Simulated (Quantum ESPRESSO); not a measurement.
Consider Al (Aluminum, Fm-3m).

```
CELL_PARAMETERS angstrom
0.00000 2.02481 2.02481
2.02481 0.00000 2.02481
2.02481 2.02481 0.00000
ATOMIC_POSITIONS crystal
Al 0.00000 0.00000 0.00000
```

Absorber: atom 1, with 12 Al at 2.86 Å (cuboctahedral, site symmetry m-3m). Method: Quantum ESPRESSO XSpectra, PBEsol, excited-electron core hole (neutral cell), 8-atom cell with 5.7 Å between holes, 6×6×6 k points, dipole transitions, Lorentzian half width 0.3 eV up to 4 eV, rising linearly to 2.5 eV at 25 eV.

Q: Predict the near-edge structure at the Al K edge.

Main maxima up to 24 eV above the zero (height): 1.5 eV (0.87), 2.3 eV (1.09), 4.0 eV (1.55), 5.4 eV (1.35), 6.3 eV (1.26) and 12.3 eV (1.14). A K edge sees empty p states on the absorber. The total-energy difference is 1567.49 eV. One term is added: -13.99 eV, since the hole is spin-paired here and a spin-polarised one costs that much less in the free atom (computed apart). The photon energy is then 1553.50 eV. The tabulated edge of the element is 1559 eV. The functional leaves an error in such absolute values: in the free atom PBEsol prices this hole 3.5 eV below PBE (computed apart), and PBE is itself good to a few eV.

The Al K spectrum (energy from the energy zero of the input (xe0, at the border of filled and empty states); intensity scaled to a mean of 1 over the first 20 eV; the points at xe0, where the cut of filled states can leave a spike, are interpolated):

| E (eV) | intensity |
| --- | --- |
| -2.0 | 0.04 |
| -1.4 | 0.06 |
| -0.8 | 0.09 |
| -0.2 | 0.22 |
| 0.4 | 0.60 |
| 1.0 | 0.82 |
| 1.6 | 0.84 |
| 2.2 | 1.08 |
| 2.8 | 0.88 |
| 3.4 | 1.22 |
| 4.0 | 1.53 |
| 4.6 | 1.24 |
| 5.2 | 1.35 |
| 5.8 | 1.24 |
| 6.4 | 1.25 |
| 7.0 | 1.03 |
| 7.6 | 0.98 |
| 8.2 | 0.99 |
| 8.8 | 0.97 |
| 9.4 | 0.98 |
| 10.0 | 1.03 |
| 10.6 | 1.04 |
| 11.2 | 1.06 |
| 11.8 | 1.11 |
| 12.4 | 1.14 |
| 13.0 | 1.10 |
| 13.6 | 1.04 |
| 14.2 | 1.01 |
| 14.8 | 1.00 |
| 15.4 | 0.97 |
| 16.0 | 0.93 |
| 16.6 | 0.89 |
| 17.2 | 0.86 |
| 17.8 | 0.83 |
| 18.4 | 0.80 |
| 19.0 | 0.77 |
| 19.6 | 0.75 |
| 20.2 | 0.72 |
| 20.8 | 0.69 |
| 21.4 | 0.65 |
| 22.0 | 0.62 |
| 22.6 | 0.59 |
| 23.2 | 0.56 |
| 23.8 | 0.54 |
| 24.4 | 0.52 |
| 25.0 | 0.52 |
| 25.6 | 0.52 |
| 26.2 | 0.52 |
| 26.8 | 0.54 |
| 27.4 | 0.57 |
| 28.0 | 0.62 |
| 28.6 | 0.68 |
| 29.2 | 0.75 |
| 29.8 | 0.83 |
| 30.4 | 0.91 |
| 31.0 | 0.98 |
| 31.6 | 1.03 |

The holes are only 5.7 Å apart, so the shape is probably not converged with cell size; no larger cell was run here. Lifetime broadening is put in by hand, and intensities beyond about 20 eV depend on it and on the partial waves; weight that the partial waves miss at high energy is lost. The structure is a published determination, not relaxed.

What the underlying runs cost (PBEsol, Al, cutoff 40 Ry), on shared hosts:

| program | run | atoms | k-mesh | core hole | hardware | wall time |
| --- | --- | --- | --- | --- | --- | --- |
| Quantum ESPRESSO's pw.x | SCF | 1 | 11×11×11 | – | 4 MPI ranks of Arm Neoverse V1 | 1.4 s |
| Quantum ESPRESSO's pw.x | SCF | 8 | 6×6×6 | XCH | 4 MPI ranks of Arm Neoverse V1 | 7 s |
| Quantum ESPRESSO's xspectra.x | a stored spectrum broadened anew | 8 | 6×6×6 | XCH | 1 thread of Arm Neoverse V1 | 2.7 s |

Each time is that of one step. Some steps read the files of earlier runs, which need not all be listed here.

[Banner, clock and machine lines of the logs are left out without a mark of their own.]

[Logs are printed without paths, hosts, clocks, repeated set-up lines and the standing remarks that a program may print on its own settings, such as how far it seeks lower states.]

[Hosts, paths, dates, database ids (printed as entryN), source tags and the programs' standing remarks are cut or masked in the printed files.]

[Lists of maxima count a maximum above −3 eV only where it reaches 4 % of the highest in the window and stands out from its surroundings by 2 % of it (1.5 % where it reaches 55 %); shoulders and weaker maxima are passed over, and of the rest the first, up to two pre-edge ones and the few strongest are named.]

[This study's Quantum ESPRESSO runs used version 7.5.]
